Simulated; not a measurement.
## The (100) face of fcc Au (6-atom slab): surface electronic structure

Wanted: the bands by layer, the work function or ionisation potential, and valence spectra of the (100) face of fcc Au (6-atom slab). Spin–orbit coupling is left out of the bands unless a step names it.

Method: DFT, PBEsol, plane-wave PAW, default files, scalar-relativistic.

The database entry behind the starting cell differs from later determinations by our own check (0.1 to 0.3 % short, probably kX units), so it need not match the best structure at ambient conditions.

## Step 1: Set-up

It takes space group Fm-3m (No. 225, cubic). The conventional cell has a = 4.070 Å, b = 4.070 Å, c = 4.070 Å, α = 90.00°, β = 90.00°, γ = 90.00°. Nearest to Au lie 12 Au at 2.88 Å.

## Step 2: The crystal that the slab is cut from

The crystal itself, as given and without relaxation, is the reference for what the surface changes.

File input.yaml:

```yaml
crystal:
  lattice:
    - [0.0, 2.035, 2.035]
    - [2.035, 0.0, 2.035]
    - [2.035, 2.035, 0.0]
  atoms:
    - { symbol: Au, position: [0.0, 0.0, 0.0] }
kpoints:
  mp_grid: { grid: [10, 10, 10] }
scf:
  occupations: { method: fermi_dirac, width: 0.05 }
  n_extra_bands: 4
hamiltonian:
  xc: pbesol
  pseudopotentials: { kind: paw }
output:
  forces: true
  stress: true
```

The run is started by

```sh
$ dft run input.yaml --threads 8 --pin off --max-ram 23552MiB --backend cpu --events-out ev --progress --plain --runs-dir out
```

Numbers of over 12 decimals in the logs are rounded to 6 here.

The program printed:

```text
scf.n_extra_bands = 4 over 10 filled bands (N_el = 19.0): the run solves 14 bands
Engine: dft, aarch64-unknown-linux-gnu
Pseudopotentials: kind: paw
Pseudopotential: Au, paw, valence charge 19, recommended cutoff 420 eV (normal), Au.paw
Functional definition: PBEsol
  exchange = pbesol_x
  correlation = pbesol_c
Crystal: 1 atoms, lattice volume = 16.855 Å³
Basis set: ecut = 420 eV, 331 PW (Γ), exchange–correlation on 40×40×40 points (8 copies of the dense FFT grid, shifted against one another)
Bands: 14, of which v1, the nominal top of the filled ones, is band 10 counted from 1 (9 counted from 0)
Symmetry: 48 space group operations
Space group: Fm-3m (ITA 225), of the structure as read, at distance tolerance 2.6e-5 Å
k-points: 47 of 1000
Non-local potential: Au, projectors of the file, l = 0: 3, l = 1: 2, l = 2: 2, l = 3: 1
PAW form: soft (Blöchl's): semilocal exchange-correlation on the pseudo side does not see the compensation charge
PAW frozen core: Au, regenerated for the run's functional, and the local potential with it (the file was generated under x = pbe(κ = 0.804, μ = 0.219515), c = pbe(β = 0.066725))
PAW one-centre angular grid: Au, 590 points (default); XC on 64 Gauss nodes
Initial density: superposition of atomic densities (neutral atoms: chi_scale 0, normalization atom), corrected by the library's trained network
Initial wavefunctions: pseudopotential atomic-orbital guess
Functional: x = pbesol(κ = 0.804, μ = 0.123457), c = pbesol(β = 0.046)
SCF iter   1: F=—  HF=-13007.079332 eV  |F-HF|=—  |Δ(HF+E_count)|=         —  Δρ=6.02e-3  dr2=5.54e-3  ethr=1.77e-3  ⟨swp⟩=4.7  Hψ=3355  notcnv=0
preconditioner: auto → none  [insulator: Δε(μ)=0.149 eV  Ē_g=16.055 eV  σ=0.050 eV  W_gap=0.56  n_scr=8 (ndim 8)  ℏωp=30.0 eV  f_vac=0.000  D(μ)=0.56/eV (n_scr^D=0)  ε∞_Penn≈4.5]
SCF iter   2: F=—  HF=-13007.077883 eV  |F-HF|=—  |Δ(HF+E_count)|=   1.45e-3  Δρ=2.05e-3  dr2=3.45e-4  ethr=2.91e-5  ⟨swp⟩=2.3  Hψ=1421  notcnv=0  defer=8
SCF iter   3: F=—  HF=-13007.077786 eV  |F-HF|=—  |Δ(HF+E_count)|=   9.62e-5  Δρ=8.59e-4  dr2=2.78e-5  ethr=1.81e-6  ⟨swp⟩=2.3  Hψ=973  notcnv=0  defer=8
SCF iter   4: F=—  HF=-13007.077780 eV  |F-HF|=—  |Δ(HF+E_count)|=   6.63e-6  Δρ=7.37e-5  dr2=1.28e-7  ethr=1.46e-7  ⟨swp⟩=3.0  Hψ=960  notcnv=0  defer=8
iter 5 did not close the SCF: its close was put off for the readings that it lacked (scf_convergence_deferred on its scf_iter line)
SCF iter   5: F=-13007.077780 eV  HF=-13007.077780 eV  |F-HF|=3.89e-10  |Δ(HF+E_count)|=   3.18e-7  Δρ=9.39e-6  dr2=3.81e-9  ethr=6.73e-10  ⟨swp⟩=2.2  Hψ=925  notcnv=0  defer=8
SCF iter   6: F=-13007.077780 eV  HF=-13007.077780 eV  |F-HF|=1.46e-11  |Δ(HF+E_count)|=   1.47e-9  Δρ=9.68e-7  dr2=2.07e-11  ethr=2.00e-11  ⟨swp⟩=1.3  Hψ=2013  notcnv=0
SCF 1 converged in 6 iterations: F = -13007.077780 eV  dr2 = 2.07e-11
  greatest PAW one-centre occupation: 1.001 electrons in one spin orbital (limit 2), on the Au atom at site 0 (counted from 0), in its partial waves of l = 0
SCF converged after 6 iterations
Free energy (F): -13007.077780 eV
Harris-Foulkes:  -13007.077780 eV  (|F-HF|=1.46e-11)
Internal energy: -13007.073118 eV  (E = F + TS)
E sigma→0 (E₀):  -13007.075449 eV
Entropy (-TS):   -0.004662 eV (-4.662 meV/atom)
Fermi energy:    20.731023 eV
--- Per-component energies (eV) ---
  E_band       = -205.301261
  E_kinetic    = 604.953265
  E_local      = -1689.662840  (includes V_loc(G=0)·N_el)
  E_nonlocal   = 77.634384
  E_hartree    = 720.090721
  E_xc         = -226.741769
  E_vxc        = -274.822026  (∫ρ·V_xc dr)
  E_paw        = -9565.726578  (= ΣΔE_a)
  E_vpaw       = -363.587019  (= ΣTr[D̂ρ^β])
  E_aug_tail   = 0.001451  (compensation charges beyond the density's cutoff)
  E_ewald      = -2927.931232
  E_core_change = 0.309479  (= ΣΔE_core)
  E_smearing   = -0.004662  (= −TS)
  E_closure    = 0.000000  (closes the sum)
  Σ components = -13007.077780   (vs F -13007.077780, Δ=0.00e0)
--- Forces (eV/Å), atoms counted from 1 ---
  atom   1  Au     0.00000000     0.00000000    -0.00000000
  max |Σ_I F_I| component: 7.81e-32 eV/Å
--- Stress (GPa, compression-positive) ---
        2.168309      -0.000000      -0.000000
        0.000000       2.168309      -0.000000
       -0.000000       0.000000       2.168309
  P = ⅓ Tr σ = 2.1683 GPa (21.683 kbar)
```

Run time: 0.28 s. Hardware: 8 threads of Arm Neoverse V2, shared host; peak memory 0.26 GiB; 0.81 s of CPU time.

The column dr2 measures how far the density is from self-consistency, as an energy; F and HF (Harris–Foulkes) agree once it is small.

This step gave:

| Property | Result |
| --- | --- |
| free energy | -13007.0778 eV |
| energy at zero smearing | -13007.0754 eV |
| smearing term TS | 0.004662 eV |
| Fermi energy | 20.73 eV |
| symmetry operations | 48 |
| pressure | 2.168 GPa |

At 2.2 GPa the cell is away from the equilibrium volume of this level: left free, it would expand.

## Step 3: Relaxing the atoms

System of this step: Au. The cell holds 6 atoms: 6 Au. Cell: a = 2.878 Å, b = 4.070 Å, c = 26.175 Å, α = 90.0°, β = 90.0°, γ = 135.0°. It derives from Au. How the cell was made: stoichiometric; both faces alike. Regions: L1, 1 atom (1 Au); L2, 1 atom (1 Au); L3, 1 atom (1 Au); mid, 1 atom (1 Au); rest, 2 atoms (2 Au). Vacuum lies along c.

The cut or typed positions aren't at rest, and spectra shift with geometry, so the relaxation comes first. 2 atoms are held to stand for the bulk.

File input.yaml:

```yaml
crystal:
  lattice:
    - [2.8779245994, 0.0, 0.0]
    - [-2.8779245994, 2.8779245994, 0.0]
    - [0.0, 0.0, 26.175]
  atoms:
    - { symbol: Au, position: [1.0, 1.0, 0.694364852] }
    - { symbol: Au, position: [1.0, 0.5, 0.616618911] }
    - { symbol: Au, position: [1.0, 1.0, 0.53887297] }
    - { symbol: Au, position: [1.0, 0.5, 0.46112703] }
    - { symbol: Au, position: [1.0, 1.0, 0.383381089] }
    - { symbol: Au, position: [1.0, 0.5, 0.305635148] }
kpoints:
  mp_grid: { grid: [14, 14, 1] }
scf:
  occupations: { method: fermi_dirac, width: 0.05 }
  n_extra_bands: 8
hamiltonian:
  xc: pbesol
  pseudopotentials: { kind: paw }
output:
  forces: true
  write_potential: true
  volumetric_format: []
relax:
  f_tol: 0.03
  max_steps: 45
  constraints: [{ sites: [2, 3] }]
```

The program printed:

```text
[...]
Crystal: 6 atoms, lattice volume = 216.793 Å³
Basis set: ecut = 420 eV, 4211 PW (Γ), exchange–correlation on 40×60×360 points (8 copies of the dense FFT grid, shifted against one another)
Bands: 65, of which v1, the nominal top of the filled ones, is band 57 counted from 1 (56 counted from 0)
Symmetry: 16 space group operations
[...]
k-points: 36 of 196
[...]
SCF iter   1: F=—  HF=-78041.403156 eV  |F-HF|=—  |Δ(HF+E_count)|=         —  Δρ=6.13e-3  dr2=7.63e-1  ethr=1.77e-3  ⟨swp⟩=7.4  Hψ=9371  notcnv=0  defer=20
[...]
SCF iter   6: F=-78041.363548 eV  HF=-78041.363548 eV  |F-HF|=2.90e-7  |Δ(HF+E_count)|=   1.96e-6  Δρ=2.39e-5  dr2=1.51e-6  ethr=1.57e-8  ⟨swp⟩=10.9  Hψ=22512  notcnv=0
SCF 1 converged in 6 iterations: F = -78041.363548 eV  dr2 = 1.51e-6
[...]
relax step   1: F+E_penalty+E_count = -78041.36354787 eV  Δ(F+E_penalty+E_count) = +0.000e0 eV  max|allowed force component| = 1.316e-1 eV/Å  Δτ_max = 0.0000 Å  (6 SCF iters, dr2 threshold 2.25e-5 eV, accepted)
[...]
iter 1 solved again at ethr=6.60e-6 eV; its pass at ethr=3.10e-3 eV (dr2=7.53e-3 eV) is discarded
[...]
SCF iter   5: F=-78041.362746 eV  HF=-78041.362747 eV  |F-HF|=4.23e-7  |Δ(HF+E_count)|=   1.53e-7  Δρ=1.20e-5  dr2=8.23e-7  ethr=9.50e-10  ⟨swp⟩=10.9  Hψ=21574  notcnv=0
SCF 2 converged in 5 iterations: F = -78041.362746 eV  dr2 = 8.23e-7
relax step   2: F+E_penalty+E_count = -78041.36274613 eV  Δ(F+E_penalty+E_count) = +8.017e-4 eV  max|allowed force component| = 1.545e-1 eV/Å  Δτ_max = 0.0346 Å  (5 SCF iters, dr2 threshold 1.08e-6 eV, rejected (line search))
SCF iter   1: F=—  HF=-78041.366179 eV  |F-HF|=—  |Δ(HF+E_count)|=         —  Δρ=7.58e-4  dr2=2.68e-3  ethr=2.46e-5  ⟨swp⟩=3.4  Hψ=5064  notcnv=0  defer=72
[...]
SCF iter   6: F=-78041.365581 eV  HF=-78041.365581 eV  |F-HF|=2.31e-8  |Δ(HF+E_count)|=   6.18e-8  Δρ=2.17e-6  dr2=1.82e-8  ethr=8.77e-11  ⟨swp⟩=11.0  Hψ=17879  notcnv=0
SCF 3 converged in 6 iterations: F = -78041.365581 eV  dr2 = 1.82e-8
relax step   3: F+E_penalty+E_count = -78041.36558055 eV  Δ(F+E_penalty+E_count) = -2.033e-3 eV  max|allowed force component| = 1.447e-3 eV/Å  Δτ_max = 0.0146 Å  (6 SCF iters, accepted)
NSCF: frozen V_eff on 36 k-points
the band table was solved once a step of the walk had ended and its energy, with any forces and stress, was formed, with the checks that follow a solve (11752 applications of the Hamiltonian). They found nothing against the state; the energy, forces and stress were not computed again (output.eigenvalues in the input reference)
WARN: The output density's exchange-correlation potential varies sharply where the density is thin. Do not read a vacuum level from v_tot or v_xc, or from such a field of the output density. On a cell that repeats whose density bears no net charge and no dipole along the vacuum's axis use v_es (v_loc + v_h of the components); under efield.dipole_correction with no amplitude use v_es + v_field, which holds any externa [...]
SCF converged after 6 iterations
Free energy (F): -78041.365581 eV
[...]
Internal energy: -78041.346677 eV  (E = F + TS)
E sigma→0 (E₀):  -78041.356129 eV
Entropy (-TS):   -0.018903 eV (-3.151 meV/atom)
Fermi energy:    6.889609 eV
[...]
--- Forces (eV/Å), atoms counted from 1 ---
  atom   1  Au     0.00000000     0.00000000    -0.00035499
  atom   2  Au     0.00000000     0.00000000     0.00144696
  atom   3  Au     0.00000000     0.00000000     0.06570192
  atom   4  Au     0.00000000     0.00000000    -0.06570192
  atom   5  Au     0.00000000    -0.00000000    -0.00144696
  atom   6  Au     0.00000000     0.00000000     0.00035499
  max |Σ_I F_I| component: 4.34e-19 eV/Å
--- Band table (eV; the first three rows and the last of 36) ---
  k-point 0: bands = [... 53 lower, 4.8667, 4.9002, 5.0192, 5.0477, 5.2096, 5.2096, 7.0694, 8.1137, ... 4 higher]
  k-point 1: bands = [... 53 lower, 4.7594, 4.9360, 4.9766, 4.9893, 5.2251, 5.4812, 7.3488, 8.4807, ... 4 higher]
  k-point 2: bands = [... 53 lower, 4.7925, 4.8181, 4.8527, 5.0919, 5.1985, 6.0984, 7.9888, 9.3443, ... 4 higher]
  k-point 35: bands = [... 53 lower, 5.7946, 8.5613, 8.5613, 10.1407, 10.1407, 11.8643, 11.8643, 11.9779, ... 4 higher]
--- Relaxed structure (3 steps of the walk, 2 accepted, 0 SCFs on fresh bases) ---
  F+E_penalty+E_count = -78041.36558055 eV   max|allowed force component| = 1.447e-3 eV/Å
  atoms:
    - { symbol: Au, position: [1.0, 1.0, 0.694311] }
    - { symbol: Au, position: [1.0, 0.5, 0.617175] }
    - { symbol: Au, position: [1.0, 1.0, 0.53887297] }
    - { symbol: Au, position: [1.0, 0.5, 0.461127] }
    - { symbol: Au, position: [1.0, 1.0, 0.382825] }
    - { symbol: Au, position: [1.0, 0.5, 0.305689] }
```

The job ended after 7.3 s (8 threads; peak memory 1 GiB).

Step by step:

```tsv
step	energy less that of the first step (eV)	largest force component (eV/Å)
1	0.0000	0.1316
2	0.0008	0.1545
3	-0.0020	0.0014
```

Relaxation step 2 was tried and not accepted.

Forces are held to the 16 operations that the run works with; a distortion that breaks them can't arise in this run.

The atoms that moved most (Å):

```tsv
atom	dx	dy	dz	length
Au5	0.000	0.000	-0.015	0.015
Au2	0.000	0.000	0.015	0.015
```

Final coordinates:

```xyz
6
Lattice="2.8779 0.0000 0.0000 -2.8779 2.8779 0.0000 0.0000 0.0000 26.1750" Properties=species:S:1:pos:R:3
Au    0.0000    2.8779   18.1736
Au    1.4390    1.4390   16.1546
Au    0.0000    2.8779   14.1050
Au    1.4390    1.4390   12.0700
Au    0.0000    2.8779   10.0204
Au    1.4390    1.4390    8.0014
```

Numbers from this step:

```yaml
free_energy: -78041.3656 eV
energy_at_zero_smearing: -78041.3561 eV
smearing_term_ts: 0.01890 eV
fermi_energy: 6.890 eV
symmetry_operations: 16
work_function_upper_face: 5.163 eV
work_function_lower_face: 5.163 eV
```

The relaxation ends 0.3 meV an atom lower, with a largest force component of 0.0014 eV/Å on the free atoms.

## Step 4: Bands by layer

This is the main run. States are solved along the surface zone's path and weighed by where they lie along the normal, since photoemission sees the top layers.

File input.yaml:

```yaml
crystal:
  lattice:
    - [2.8779245994, 0.0, 0.0]
    - [-2.8779245994, 2.8779245994, 0.0]
    - [0.0, 0.0, 26.175]
  atoms:
    - { symbol: Au, position: [1.0, 1.0, 0.6943110042] }
    - { symbol: Au, position: [1.0, 0.5, 0.6171752062] }
    - { symbol: Au, position: [1.0, 1.0, 0.53887297] }
    - { symbol: Au, position: [1.0, 0.5, 0.46112703] }
    - { symbol: Au, position: [1.0, 1.0, 0.3828247938] }
    - { symbol: Au, position: [1.0, 0.5, 0.3056889958] }
kpoints:
  mp_grid: { grid: [18, 18, 1] }
scf:
  occupations: { method: fermi_dirac, width: 0.05 }
  n_extra_bands: 8
hamiltonian:
  xc: pbesol
  pseudopotentials: { kind: paw }
output:
  forces: true
  write_potential: true
  volumetric_format: []
  dos:
    projected: true
    de: 0.05
    e_range: [-30, 12]
    method: { smearing: { sigma: 0.15, scheme: gaussian } }
  eigenstates:
    kpoints:
      - [0.5, 0.0, 0.0]
      - [0.45833333, 0.0, 0.0]
      - [0.41666667, 0.0, 0.0]
      - [0.375, 0.0, 0.0]
      - [0.33333333, 0.0, 0.0]
      - [0.29166667, 0.0, 0.0]
      # [... 29 more points ...]
      - [0.05555556, 0.05555556, 0.0]
      - [0.02777778, 0.02777778, 0.0]
    e_range: [-8.0, 4.0]
    unfold:
      supercell_matrix: [[1, 0, 0], [0, 1, 0], [0, 0, 1]]
      layers:
        axis: 3
        edges: [0.152872, 0.421976, 0.422076, 0.577924, 0.578024, 0.847128]
```

The program printed:

```text
[...]
Crystal: 6 atoms, lattice volume = 216.793 Å³
Basis set: ecut = 420 eV, 4211 PW (Γ), exchange–correlation on 40×60×360 points (8 copies of the dense FFT grid, shifted against one another)
Bands: 65, of which v1, the nominal top of the filled ones, is band 57 counted from 1 (56 counted from 0)
Symmetry: 16 space group operations
[...]
k-points: 55 of 324
[...]
SCF iter   1: F=—  HF=-78041.409561 eV  |F-HF|=—  |Δ(HF+E_count)|=         —  Δρ=6.04e-3  dr2=7.68e-1  ethr=1.77e-3  ⟨swp⟩=7.3  Hψ=14204  notcnv=0  defer=27
[...]
SCF iter   7: F=-78041.371514 eV  HF=-78041.371514 eV  |F-HF|=7.69e-8  |Δ(HF+E_count)|=   7.70e-7  Δρ=5.44e-6  dr2=5.10e-8  ethr=8.77e-11  ⟨swp⟩=17.9  Hψ=33065  notcnv=0
SCF 1 converged in 7 iterations: F = -78041.371514 eV  dr2 = 5.10e-8
[...]
SCF converged after 7 iterations
Free energy (F): -78041.371514 eV
[...]
Internal energy: -78041.357250 eV  (E = F + TS)
E sigma→0 (E₀):  -78041.364382 eV
Entropy (-TS):   -0.014264 eV (-2.377 meV/atom)
Fermi energy:    6.860751 eV
[...]
--- Forces (eV/Å), atoms counted from 1 ---
  atom   1  Au     0.00000000     0.00000000    -0.00211374
  atom   2  Au     0.00000000     0.00000000     0.01366073
  atom   3  Au     0.00000000    -0.00000000     0.06643889
  atom   4  Au     0.00000000     0.00000000    -0.06643889
  atom   5  Au     0.00000000     0.00000000    -0.01366073
  atom   6  Au     0.00000000     0.00000000     0.00211374
  max |Σ_I F_I| component: 3.47e-18 eV/Å
--- Band table (eV; the first three rows and the last of 55) ---
  k-point 0: bands = [... 53 lower, 4.8736, 4.9015, 5.0279, 5.0552, 5.2130, 5.2130, 7.0738, 8.1165, ... 4 higher]
  k-point 1: bands = [... 53 lower, 4.8341, 4.9588, 4.9724, 5.0142, 5.2261, 5.3735, 7.2490, 8.3456, ... 4 higher]
  k-point 2: bands = [... 53 lower, 4.7275, 4.8793, 4.9042, 5.0586, 5.2235, 5.8103, 7.6827, 8.9242, ... 4 higher]
  k-point 54: bands = [... 53 lower, 5.8029, 8.5621, 8.5621, 10.1458, 10.1458, 11.8633, 11.8633, 11.9811, ... 4 higher]
```

The job ended after 7.7 s (8 threads; peak memory 1.2 GiB).

Numbers from this step:

| Quantity | Value |
| --- | --- |
| free energy | -78041.3715 eV |
| energy at zero smearing | -78041.3644 eV |
| smearing term TS | 0.01426 eV |
| Fermi energy | 6.861 eV |
| zero of energy | Fermi level |
| share of occupied states in no projected shell | 0.0137 of the occupied states in the window |
| DOS at the Fermi level | 1.780 states/eV/cell |
| work function, upper face | 5.189 eV |
| work function, lower face | 5.189 eV |

A(k,E), total over k along the path and E. Zero: Fermi level.

Values in eV⁻¹, 12 rows by 16 columns, each cell a mean:
```
 0.9  0.7  0.6  0.6  0.9  0.4  0.8  1.1  1.2  0.9  1.8  0.4  0.5  0.9  0.4  0.8
 0.4  1.0  0.9  0.5  0.8  0.5  1.5  2.4  0.8  1.0  1.1  0.9  0.5  0.8  0.5  1.5
 0.3  0.8  0.6  0.6  0.2  0.5  2.2  3.6  0.8  1.1  1.2  0.5  0.6  0.2  0.5  2.2
 4.1  1.5  1.6  1.8  1.8  1.2  1.5  0.7  2.1  1.0  1.0  1.4  1.8  1.8  1.2  1.5
 9.4  5.8  3.9  7.1  8.2  6.2  7.8  6.5  5.9  6.2  6.6  5.4  7.1  8.2  6.2  7.8
 5.5  9.8  6.4  7.1  7.2  6.4  3.9  3.8  5.8  9.1  4.2  6.0  7.0  7.2  6.4  3.9
 1.4  3.7  8.9  6.4  6.5  6.3  5.1  5.1  6.3  3.5  7.2  7.5  6.5  6.5  6.3  5.1
 2.6  3.7  5.6  7.5  6.4 10.0 10.1  8.6  6.0  4.2  5.7  7.3  7.6  6.4 10.0 10.1
 3.0  4.7  6.4  3.1  3.2  4.5  5.0  6.3  6.2  4.7  5.6  6.1  3.3  3.2  4.5  5.0
 5.0  7.4  6.0  3.3  2.1  3.3  2.6  2.6  5.4  6.9  4.9  4.9  3.3  2.1  3.3  2.6
 6.3  3.4  1.7  4.0  5.1  2.4  2.4  3.1  3.7  4.0  4.5  2.4  3.9  5.1  2.4  2.4
 0.6  0.2  1.2  1.5  1.9  1.7  2.6  2.0  0.2  0.2  0.2  1.5  1.4  1.9  1.7  2.6
```
Columns: k along the path (Å⁻¹) from 0 to 6.17 (not evenly spaced); rows upwards: E (eV) from -7.7 to 1.40.

A(k,E), top over k along the path and E. Zero: Fermi level.

Ten even steps from '_' (0.03 eV⁻¹) to '@' (4.74 eV⁻¹), each cell a mean:
```
__..________________________......__....________..__________
____________..______________..________..______..____________
______________....________....______..__________....________
________________________==++__....____..__________________==
______________________....::::__________________________....
..______________________..__::....__________________________
----______..____..______..____..________..________..______..
++==::::::::--**++====--....__..::::----::::::==**++==----..
**%%++----++##****++==##%%%%++++++==========++##****++==%%%%
--++%%--::++====--==++--::--++******====++++======--==++--::
++--**@@**--====**++--::......::**@@++::::==--====**++::::..
__::..********++++++**==++++====++..==**====**++++++++**==++
____....**--::::----====::::::==....::--**##==::------====::
::::..::--%%++----++%%@@######==::..--==--++##++--==**%%@@##
____::==::::----==--====####**====--__::==--::----==--==++##
....--====::::....::::--::::==++========++----::....::::::::
++++--==**::..........______..::--::--==----............____
----**++::++::......::------::::++****--::--==::......::----
====--......==--==++::______..--::------::..::++--==++::____
::::....__....--::____..----::......____........==::__....--
________..__________..::......____________..________....::..
______________....____________________________......__..____
```
Columns: k along the path (Å⁻¹) from 0 to 6.17 (not evenly spaced); rows upwards: E (eV) from -7.7 to 1.40.

(Continued in part 2 of 3.)

[Logs are printed without paths, hosts, clocks, repeated set-up lines and the standing remarks that a program may print on its own settings, such as how far it seeks lower states.]

[Hosts, paths, dates, database ids (printed as entryN), source tags and the programs' standing remarks are cut or masked in the printed files.]

[Maps of the electrostatic potential energy from the program leave out the sawtooth potential of an applied field or a dipole correction, so their vacuum need not be flat; work functions include it.]
